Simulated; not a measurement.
Records of electronic-structure calculations.

```json
{"subject": "I2O5 (P2_1/c): relaxation for a chemical potential", "lattice_ang": [[11.0286, -0.0, 0.004], [-0.0, 5.065, -0.0], [-2.4439, -0.0, 7.8607]], "atoms": [["I", 0.3739, 0.8214, 0.659], ["I", 0.6261, 0.3214, 0.841], ["I", 0.6261, 0.1786, 0.341], ["I", 0.3739, 0.6786, 0.159], ["I", 0.126, 0.381, 0.7158], ["I", 0.874, 0.881, 0.7842], ["I", 0.874, 0.619, 0.2842], ["I", 0.126, 0.119, 0.2158], ["O", 0.2497, 0.531, 0.6216], ["O", 0.7503, 0.031, 0.8784], ["O", 0.7503, 0.469, 0.3784], ["O", 0.2497, 0.969, 0.1216], ["O", 0.3097, 0.0066, 0.7969], ["O", 0.6903, 0.5066, 0.7031], ["O", 0.6903, 0.9934, 0.2031], ["O", 0.3097, 0.4934, 0.2969], ["O", 0.0147, 0.8462, 0.1548], ["O", 0.9853, 0.3462, 0.3452], ["O", 0.9853, 0.1538, 0.8452], ["O", 0.0147, 0.6538, 0.6548], ["O", 0.1957, 0.0369, 0.4341], ["O", 0.8043, 0.5369, 0.0659], ["O", 0.8043, 0.9631, 0.5659], ["O", 0.1957, 0.4631, 0.9341], ["O", 0.4895, 0.8572, 0.3336], ["O", 0.5105, 0.3572, 0.1664], ["O", 0.5105, 0.1428, 0.6664], ["O", 0.4895, 0.6428, 0.8336]], "method": "plane-wave PAW DFT, r2SCAN; relaxation of a reference phase for chemical potentials; PAW set soft_1", "program": "unnamed code", "settings": "cutoff 500 eV, 3×5×4 k-mesh, smearing width 0.01 eV, PAW set soft 1", "cost": "1 run, 5.3 min in all on 4 threads of Arm Neoverse V2, shared host (the runs of this entry)", "results": {"formation_energy_from_i_solid_i2_cmce_and_o_o2_molecule": "-0.237 eV/atom", "volume_per_atom_start_and_end": "15.35 and 15.68 Å³", "cell_vectors_at_the_end_lengths": "11.029, 5.065, 8.232 Å"}}
```

[Logs are printed without paths, hosts, clocks, repeated set-up lines and the standing remarks that a program may print on its own settings, such as how far it seeks lower states.]

[Hosts, paths, dates, database ids (printed as entryN), source tags and the programs' standing remarks are cut or masked in the printed files.]
